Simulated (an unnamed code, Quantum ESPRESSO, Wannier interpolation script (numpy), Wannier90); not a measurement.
# Turning the moments of FeCo, part 2 of 2

The moments of FeCo are set along different axes. Does the Hall vector follow them, and does its size change?

unnamed code; PBE, plane waves, spinors with spin–orbit coupling; Wannier interpolation.

So far. Step 4 (Interpolation on dense meshes): On the meshes from coarse to fine the spin Hall component z:xy at 100 K reads -3, 10 and -1 (hbar/e) S/cm. The value is small, and the last step changes it by about 11. Step 5 (SCF on spinors, the unnamed code): The run ends ferromagnetic, in the typed pattern.

### Step 7. Berry-phase sums

Level of this step: Wannier interpolation of PBE plane-wave DFT on spinors with spin-orbit coupling, norm-conserving fully relativistic potentials; rigid bands, intrinsic parts; majority spin along the axis (Wannier interpolation script (numpy)).

The script again builds its own model from the overlaps and sums it.

berry.in

```
seed = w
model = projections
fermi_energy = 18.41394
temperature = 100
threads = 2
electrons = 17
moments = 1.586 1.586 1.586  1.031 1.031 1.031
meshes = 15 15 15  35 35 35  55 55 55
reduce_mesh = true
outer_window = 9.17 66.16
frozen_window = 9.17 21.41
subspace_iterations = 15
spread_steps = 150
start = atomic
broadening = 0.1
plane = -0.5 -0.0 -0.5  1 0 0  0 0 1
plane_points = 61
node_window = 0.2
node_mesh = 14
tight_binding_limit = true
bands_file = bands.tsv
path = 0 0 0  0 0.5 0  0.5 0.5 0  0 0 0  0.5 0.5 0.5  0 0.5 0
check_window = 1.5
```

The run is started by

```console
python berry.py berry.in
```

What it wrote:

```text
Wannier interpolation of Berry-phase quantities

 bands 88, functions 36, k-points 125 (5 5 5), neighbours 6
 states in the outer window: 64 to 71; frozen: 20 to 24
 subspace: Omega_I = 20.1129 A^2 after 15 iterations; least singular value of the projections 7.36e-02; spread descent 46 steps; share on the trial orbitals 0.9892
 total spread 32.7271 A^2
   n      centre (A)                     spread (A^2)
   1    1.4285    1.4285    1.4285     1.3157
   2    1.4285    1.4285    1.4285     1.3165
   3    1.4285    1.4285    1.4285     1.5025
   4    1.4285    1.4285    1.4285     1.5372
   5    1.4285    1.4285    1.4285     1.5025
   6    1.4285    1.4285    1.4285     1.5373
[...]
sums are averaged over 12 operations of the point group (6 with time reversal)
 Fermi level of the model for 17 electrons at 100 K: 18.4240 eV (+10 meV from the typed one)

 bands on the path within 1.5 eV of the Fermi level: miss against the run's own, r.m.s. 5.4 meV, largest 37 meV (1187 levels)
 model ready after 18 s

 anomalous Hall conductivity at the Fermi level (S/cm)
   mesh            T = 0: yz          zx          xy    |  T: yz          zx          xy       seconds   points summed
   15   15   15       -169.1      -169.1      -169.1  |      -190.4      -190.4      -190.4       5.1      3375
   35   35   35        -80.0       -80.0       -80.0  |      -102.9      -102.9      -102.9       8.0      5500
   55   55   55       -153.7      -153.7      -153.7  |      -151.1      -151.1      -151.1      26.0     18250
 mesh 15 15 15: spin Hall z:xy x:yz y:zx     622.1     622.1     622.1; orbital    2018.4    2018.4    2018.4; Nernst  -0.025  -0.025  -0.025
 mesh 35 35 35: spin Hall z:xy x:yz y:zx     427.4     427.4     427.4; orbital    2078.1    2078.1    2078.1; Nernst  -0.271  -0.271  -0.271
 mesh 55 55 55: spin Hall z:xy x:yz y:zx     356.9     356.9     356.9; orbital    2048.6    2048.6    2048.6; Nernst  -0.111  -0.111  -0.111
 without the off-diagonal position elements, mesh 35 35 35, at T:      -100.4      -100.4      -100.4
 largest part removed by the averaging on the shifted mesh 15 15 15 (noise of model and mesh): ahc 86, shc 610, ohc 102

 at the Fermi level, T = 100 K: states below 16.998, density of states 1.255 /eV a cell
 anomalous Nernst conductivity yz zx xy (A/(m K)):    -0.111    -0.111    -0.111
 plasma energies xx yy zz (eV):    6.391    6.391    6.391
 spin moment of the model (muB):    2.671    2.671    2.671
 orbital moment about the atoms (muB):   0.0811   0.0811   0.0811
 spin Hall conductivity ((hbar/e) S/cm); rows current, columns field
   x         0.0     -166.3      166.3
           195.0       27.4      356.9
          -195.0     -356.9      -27.4
   y       -27.4     -195.0     -356.9
           166.3        0.0     -166.3
           356.9      195.0       27.4
   z        27.4      356.9      195.0
          -356.9      -27.4     -195.0
          -166.3      166.3        0.0
 orbital (atom-centred) Hall conductivity ((hbar/e) S/cm); rows current, columns field
   x         0.0        4.0       -4.0
            -5.6       -1.0     2048.6
             5.6    -2048.6        1.0
   y         1.0        5.6    -2048.6
            -4.0        0.0        4.0
          2048.6       -5.6       -1.0
   z        -1.0     2048.6       -5.6
         -2048.6        1.0        5.6
             4.0       -4.0        0.0
[...]
curvature map on 61 x 61 points: largest |Omega| x y z (A^2)       47.7        6.0       47.9

 touching points of neighbouring bands within 0.2 eV: 12 found (6 s; the search isn't exhaustive)
    k (fractional)              lower band  E-EF (eV)  Chern number
  -0.3094  -0.1039   0.0000       19       0.191 line or unresolved
  -0.1039  -0.3094   0.0000       19       0.191 line or unresolved
  -0.3094   0.0000  -0.1039       19       0.191 line or unresolved
   0.0000  -0.3094  -0.1039       19       0.191 line or unresolved
   0.0000  -0.1039  -0.3094       19       0.191 line or unresolved
  -0.1039   0.0000  -0.3094       19       0.191 line or unresolved
   0.0624   0.0624   0.3582       19       0.102 line or unresolved
   0.0624   0.3582   0.0624       19       0.103 line or unresolved
   0.3582   0.0624   0.0624       19       0.103 line or unresolved
  -0.0092   0.0097   0.4434       20      -0.187       +1
   0.4434  -0.0092   0.0097       20      -0.187       +1
  -0.0092   0.4434   0.0097       20      -0.187       +1

 done after 77 s
```

The job ended after 77 s (2 threads of Arm Neoverse V1, shared host; peak memory 0.58 GiB; 2.1 min of CPU time).

The model follows the run's bands within 1.5 eV of the Fermi energy to 5.4 meV r.m.s. and 37 meV at worst, inside the 50 and 400 meV that were set as limits.

On the meshes from coarse to fine the Hall conductivity along the spin axis at 100 K reads -330, -178 and -262 S/cm. The last step changes it by about 32 %, so the sum is not converged.

T = 100 K, mesh [55, 55, 55]. Table of anomalous Hall conductivity, yz = zx = xy by shift of the Fermi energy, zero at the neutral filling:

```csv
shift of the Fermi energy (eV),"anomalous Hall conductivity, yz = zx = xy (S/cm)"
-1.50,484
-1.40,-280
-1.35,-68.1
-1.25,-193
-1.20,-420
-1.10,-1559
-1.00,-394
-0.95,-39
-0.85,-71.8
-0.75,-213
-0.70,-106
-0.60,-106
-0.55,-81.1
-0.45,-114
-0.35,-65.7
-0.30,-70.4
-0.20,-166
-0.10,-126
-0.05,-130
0.00,-151
0.05,-130
0.10,-110
0.20,38.6
0.30,-215
0.35,-339
0.45,-575
0.55,-398
0.60,-179
0.70,178
0.75,257
0.85,113
0.95,-246
1.00,-852
1.10,-233
1.20,-39.8
1.25,-18.3
1.35,-176
1.40,-134
1.50,-118
```

### Step 8. Trends

```csv
run,Hall conductivity along the spin axis (S/cm),"miss along the path near the Fermi energy, r.m.s. (eV)",Hall vector (S/cm)
"spin along (0.00, 0.00, 1.00)",-237,0.00536,"(0, 0, -237)"
"spin along (0.58, 0.58, 0.58)",-262,0.00535,"(-151, -151, -151)"
```

### Step 9. What came out

* Hall conductivity along the spin axis, spin along (0.00, 0.00, 1.00): -237 S/cm, in doubt
* Hall conductivity along the spin axis, spin along (0.58, 0.58, 0.58): -262 S/cm, in doubt

**Reading.** The part along the spin axis is -237 and -262 S/cm for the axes in turn; the spread, 25, is no larger than the last mesh step of the sums (178), so no anisotropy is resolved. In doubt for spin along (0.00, 0.00, 1.00): the Hall value (not converged in the mesh) and the spin Hall value (its sign changes between the meshes; on the coarsest mesh the averaging over the point group removed a part that isn't small against it). In doubt for spin along (0.58, 0.58, 0.58): the Hall value (not converged in the mesh; on the coarsest mesh the averaging over the point group removed a part that isn't small against it). The key l_leaves_out is set in some of the runs alone, so the orbital Hall values in their logs rest on different operators. The free energies of the axes agree within 0.05 meV a cell, too close to name an easy axis. Only the intrinsic part is computed; wherever there are carriers, scattering adds side-jump and skew parts of either sign. The typed magnetic state was kept; it was not shown to be the lowest, and a real sample may order otherwise.

[Logs and program files are shortened in this print: banners, set-up blocks, solver, clock and traceback lines can be left out without a mark of their own.]

[Logs are printed without paths, hosts, clocks, repeated set-up lines and the standing remarks that a program may print on its own settings, such as how far it seeks lower states.]

[Hosts, paths, dates, database ids (printed as entryN), source tags and the programs' standing remarks are cut or masked in the printed files.]

[Where a cell is said to come from a database of computed structures, the database is the Materials Project.]

[Lattice constants of own cells that a recipe calls measured were typed without a cited source.]

[This study's Quantum ESPRESSO runs used version 7.5.]
